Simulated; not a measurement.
# NiSe2 (model structure): what the settings do to the optical spectrum

Aim: to see which settings the spectrum of NiSe2 (model structure) depends on, and what each costs. The structure is a model built here, which may or may not match a known phase.

Program: an electronic-structure code. Level of theory: DFT, PBE, plane-wave PAW, default files, scalar-relativistic, independent-particle optical response without local fields. Results are calculated unless marked as measured.

Report form: the programs' logs are mostly left out.

## (1) Set-up

The cell holds 3 atoms: 2 Se and 1 Ni. Cell: a = 3.617 Å, b = 3.617 Å, c = 28.717 Å, α = 90.0°, β = 90.0°, γ = 120.0°. All Pt replaced by Ni in a single layer of PtSe2. Vacuum lies along c. The height across the vacuum is the one that the program set for its solve, not the one typed.

## (2) Relaxation

Spectra hang on bond lengths, so the cell is first brought to its minimum.

This step: DFT, PBE, plane-wave PAW, default files, scalar-relativistic, relaxation.

Contents of input.yaml:

```yaml
crystal:
  lattice:
    - [3.61703404, 0.0, 0.0]
    - [-1.80851702, 3.13244336, 0.0]
    - [0.0, 0.0, 18.531]
  atoms:
    - { symbol: Se, position: [0.0, 0.0, 0.56632942] }
    - { symbol: Se, position: [0.66666667, 0.33333333, 0.43367058] }
    - { symbol: Ni, position: [0.33333333, 0.66666667, 0.5], spin: 1.0 }
  periodic: [true, true, false]
magnetization:
  spin_polarized: true
kpoints:
  mp_grid: { grid: [9, 9, 1] }
scf:
  occupations: { method: fermi_dirac, width: 0.05 }
hamiltonian:
  xc: pbe
  pseudopotentials: { kind: paw }
output:
  forces: true
  stress: true
relax:
  f_tol: 0.02
  max_steps: 50
  cell: {}
```

Launch:

```
$ dft run input.yaml --threads 4 --pin off --max-ram 8192MiB --backend cpu --events-out ev --progress --plain --runs-dir out
```

Elapsed: 23 s, on 4 threads of Arm Neoverse V2, shared host; peak memory 0.78 GiB; 87 s of CPU time.

With the open boundary the program solves in a cell lengthened to 28.7 Å along the normal; volumes below are of that cell.

The steps of the relaxation:

| step | energy less that of the first step (eV) | largest force component (eV/Å) | volume (Å³) |
| --- | --- | --- | --- |
| 1 | 0.0000 | 0.2210 | 325.36 |
| 2 | -0.0305 | 0.0827 | 316.27 |
| 3 | -0.0356 | 0.0074 | 310.39 |
| 4 | -0.0357 | 0.0018 | 310.78 |
| 5* | -0.0353 | 0.0017 | 310.78 |

Relaxation steps marked * repeat the geometry before them on a plane-wave basis chosen anew for their cell, so energy and pressure can jump there.

Forces are held to the 12 operations that the run works with; a distortion that breaks them can't arise in this run.

| cell as run | before | after | change |
| --- | --- | --- | --- |
| a (Å) | 3.617 | 3.535 | -2.3 % |
| b (Å) | 3.617 | 3.535 | -2.3 % |

The atoms that moved most (Å, along periodic axes as changes of fractional coordinates times the final cell, across vacuum about the mean position):

| atom | dx | dy | dz | length |
| --- | --- | --- | --- | --- |
| Se1 | 0.000 | 0.000 | 0.015 | 0.015 |
| Se2 | 0.000 | 0.000 | -0.015 | 0.015 |

Final coordinates:

```xyz
3
Lattice="3.5350 0.0000 0.0000 -1.7675 3.0614 0.0000 0.0000 0.0000 28.7166" Properties=species:S:1:pos:R:3
Se    0.0000    0.0000   10.5096
Se    1.7675    1.0205    8.0214
Ni    0.0000    2.0409    9.2655
```

The relaxation ends with a largest force component of 0.0017 eV/Å. The starting moments have collapsed: the run ends non-magnetic.

## (3) Spectrum

The spectrum is a sum over vertical transitions between filled and empty bands at the fixed density, so many empty bands are needed.

This step: DFT, PBE, plane-wave PAW, default files, scalar-relativistic, independent-particle optical response without local fields.

Contents of input.yaml:

```yaml
crystal:
  lattice:
    - [3.5350271933, 0.0, 0.0]
    - [-1.7675135966, 3.0614233524, 0.0]
    - [0.0, 0.0, 17.49]
  atoms:
    - { symbol: Se, position: [0.0, 0.0, 0.571130099] }
    - { symbol: Se, position: [0.6666666667, 0.3333333333, 0.428869901] }
    - { symbol: Ni, position: [0.3333333333, 0.6666666667, 0.5] }
kpoints:
  mp_grid: { grid: [9, 9, 1] }
scf:
  occupations: { method: gaussian, width: 0.02 }
hamiltonian:
  xc: pbe
  pseudopotentials: { kind: paw }
output:
  optics:
    e_range: [0, 12]
    de: 0.05
    sigma: 0.1
    nscf_kmesh: { grid: [15, 15, 1] }
    bands: { spectra_wanted_up_to: 12 }
```

Wall time 27 s (4 threads); peak memory 1.1 GiB; 1.7 min of CPU time.

Numbers from this step:

| Quantity | Value |
| --- | --- |
| static polarisability along x | 19.89 Å |
| onset (0.5 % absorbance, or the direct gap if higher) | 0.6383 eV |
| strongest absorbance peak | 1.093 eV |
| peak absorbance | 18.59 % |
| least direct gap on the mesh | 0.6383 eV |
| bands summed | 56 |
| spectra valid up to | 18.24 eV |
| program's estimate of the k-sum error in Im epsilon | 0.06 % |
| electrons in the f-sum | 15.89 |

The absorbance of the free sheet, E ∥ x or y by photon energy; read off at these points:

photon energy (eV), absorbance of the free sheet, E ∥ x or y (%) and a bar:
```
    0.250        0.0 
    0.500        0.2 
    0.750       10.5 #################
    1.000       16.9 ###########################
    1.100       18.6 ##############################
    1.250       14.7 ########################
    1.500       11.5 ###################
    1.750        8.6 ##############
    2.000        7.8 #############
    2.250        7.8 #############
    2.500        7.7 ############
    2.750       10.5 #################
    2.850       11.4 ##################
    3.000       10.2 #################
    3.250        6.8 ###########
    3.500        7.8 #############
    3.600        8.6 ##############
    3.750        5.5 #########
    4.000        3.0 #####
    4.250        4.3 #######
    4.500        3.3 #####
    4.750        4.2 #######
    5.000        5.6 #########
    5.250        4.9 ########
    5.500        4.1 #######
    5.750        5.0 ########
    6.000        4.4 #######
    6.250        8.1 #############
    6.500       10.0 ################
    6.750        9.2 ###############
    7.000       10.8 #################
    7.250       11.5 ###################
    7.350       11.8 ###################
    7.500       10.1 ################
    7.750        9.7 ################
    8.000        8.5 ##############
    8.250        7.3 ############
    8.500        7.3 ############
    8.750        8.4 ##############
    9.000        8.3 #############
    9.250        9.4 ###############
    9.500        8.6 ##############
    9.750        9.8 ################
   10.000       11.3 ##################
   10.250       12.9 #####################
   10.500       10.4 #################
   10.750       10.1 ################
   11.000       10.8 ##################
   11.250       10.1 ################
   11.500       10.8 #################
   11.750       11.1 ##################
   12.000        9.0 ###############
```

The most distinct maxima of the absorbance of the free sheet, E ∥ x or y lie at 1.10, 2.85, 4.90, 7.35 and 10.25 eV, the highest at 1.1 eV. 

## (4) Biaxial strain, x +2.0 %, y +2.0 %

How does the response follow a deformation of the cell?

Edit input.yaml of step 3 so:

```diff
@@ -2,4 +2,4 @@
   lattice:
-    - [3.5350271933, 0.0, 0.0]
-    - [-1.7675135966, 3.0614233524, 0.0]
+    - [3.6057277371, 0.0, 0.0]
+    - [-1.8028638686, 3.1226518195, 0.0]
     - [0.0, 0.0, 17.49]
```

Elapsed: 29 s, on 4 threads; peak memory 1.1 GiB.

Numbers from this step:

| Property | Result |
| --- | --- |
| static polarisability along x | 22.04 Å |
| onset (0.5 % absorbance, or the direct gap if higher) | 0.5297 eV |
| strongest absorbance peak | 1.062 eV |
| peak absorbance | 15.74 % |
| least direct gap on the mesh | 0.5297 eV |
| bands summed | 55 |
| spectra valid up to | 17.50 eV |
| electrons in the f-sum | 15.68 |

The atoms keep their fractional positions in the strained cell; they aren't relaxed.

The runs together. Table of absorbance of the free sheet by photon energy; read off at these points:

| photon energy (eV) | base run (%) | biaxial strain, x +2.0 %, y +2.0 % (%) |
| --- | --- | --- |
| 0.250 | 0 | 2.3e-4 |
| 0.500 | 0.238 | 3.34 |
| 0.750 | 10.5 | 10.3 |
| 1.000 | 16.9 | 15.3 |
| 1.050 | 18.1 | 15.7 |
| 1.100 | 18.6 | 15.6 |
| 1.250 | 14.7 | 13.1 |
| 1.500 | 11.5 | 12.0 |
| 1.750 | 8.60 | 8.06 |
| 2.000 | 7.82 | 8.09 |
| 2.250 | 7.78 | 7.62 |
| 2.500 | 7.69 | 9.51 |
| 2.750 | 10.5 | 10.7 |
| 2.850 | 11.4 | 10.0 |
| 3.000 | 10.2 | 8.05 |
| 3.250 | 6.76 | 7.27 |
| 3.500 | 7.83 | 7.04 |
| 3.600 | 8.58 | 5.17 |
| 3.750 | 5.49 | 3.20 |
| 4.000 | 2.97 | 3.37 |
| 4.250 | 4.30 | 3.32 |
| 4.500 | 3.27 | 4.63 |
| 4.750 | 4.21 | 5.50 |
| 5.000 | 5.58 | 5.13 |
| 5.250 | 4.94 | 3.96 |
| 5.500 | 4.05 | 3.76 |
| 5.750 | 4.97 | 2.66 |
| 6.000 | 4.37 | 4.52 |
| 6.250 | 8.10 | 9.06 |
| 6.500 | 9.97 | 9.27 |
| 6.750 | 9.24 | 10.2 |
| 7.000 | 10.8 | 11.9 |
| 7.100 | 11.0 | 12.3 |
| 7.250 | 11.5 | 11.0 |
| 7.350 | 11.8 | 10.4 |
| 7.500 | 10.1 | 9.39 |
| 7.750 | 9.67 | 8.67 |
| 8.000 | 8.45 | 6.67 |
| 8.250 | 7.26 | 6.70 |
| 8.500 | 7.34 | 7.15 |
| 8.750 | 8.45 | 8.00 |
| 9.000 | 8.25 | 8.51 |
| 9.250 | 9.36 | 8.37 |
| 9.500 | 8.57 | 9.16 |
| 9.750 | 9.83 | 11.2 |
| 10.000 | 11.3 | 11.7 |
| 10.250 | 12.9 | 11.2 |
| 10.500 | 10.4 | 10.1 |
| 10.750 | 10.1 | 9.22 |
| 11.000 | 10.8 | 11.1 |
| 11.250 | 10.1 | 10.8 |
| 11.500 | 10.8 | 11.2 |
| 11.750 | 11.1 | 8.78 |
| 12.000 | 9.05 | 7.39 |

The static polarisability goes from 19.9 to 22.0 Å, the least direct gap goes from 0.638 to 0.530 eV, the onset goes from 0.638 to 0.530 eV and the strongest peak goes from 1.09 to 1.06 eV, at about the same cost.

## (5) What came out

- static polarisability along x: 19.9 Å
- onset (0.5 % absorbance, or the direct gap if higher): 0.638 eV
- strongest absorbance peak: 1.09 eV
- peak absorbance: 18.6 %

In words: The static polarisability moves in “biaxial strain, x +2.0 %, y +2.0 %” (+11 %). Lines 0.1 eV wide carry a tail of absorption under the direct gap, past the threshold already at 0.52 eV. Excitons and phonon-assisted transitions are missing, and so are local fields; PBE gaps are as a rule too small, which pulls the onset down and the polarisability up. In the base run ε includes the program's bounded estimate of what the bands above those summed add. The run has no spin polarisation. A start with parallel moments lost them; other magnetic orders weren't tried. In the base run the cell is 17.5 Å high, and the in-plane polarisability is (ε − 1) times that height over 4π; a run in another cell uses its own height.

[Logs are printed without paths, hosts, clocks, repeated set-up lines and the standing remarks that a program may print on its own settings, such as how far it seeks lower states.]

[Hosts, paths, dates, database ids (printed as entryN), source tags and the programs' standing remarks are cut or masked in the printed files.]
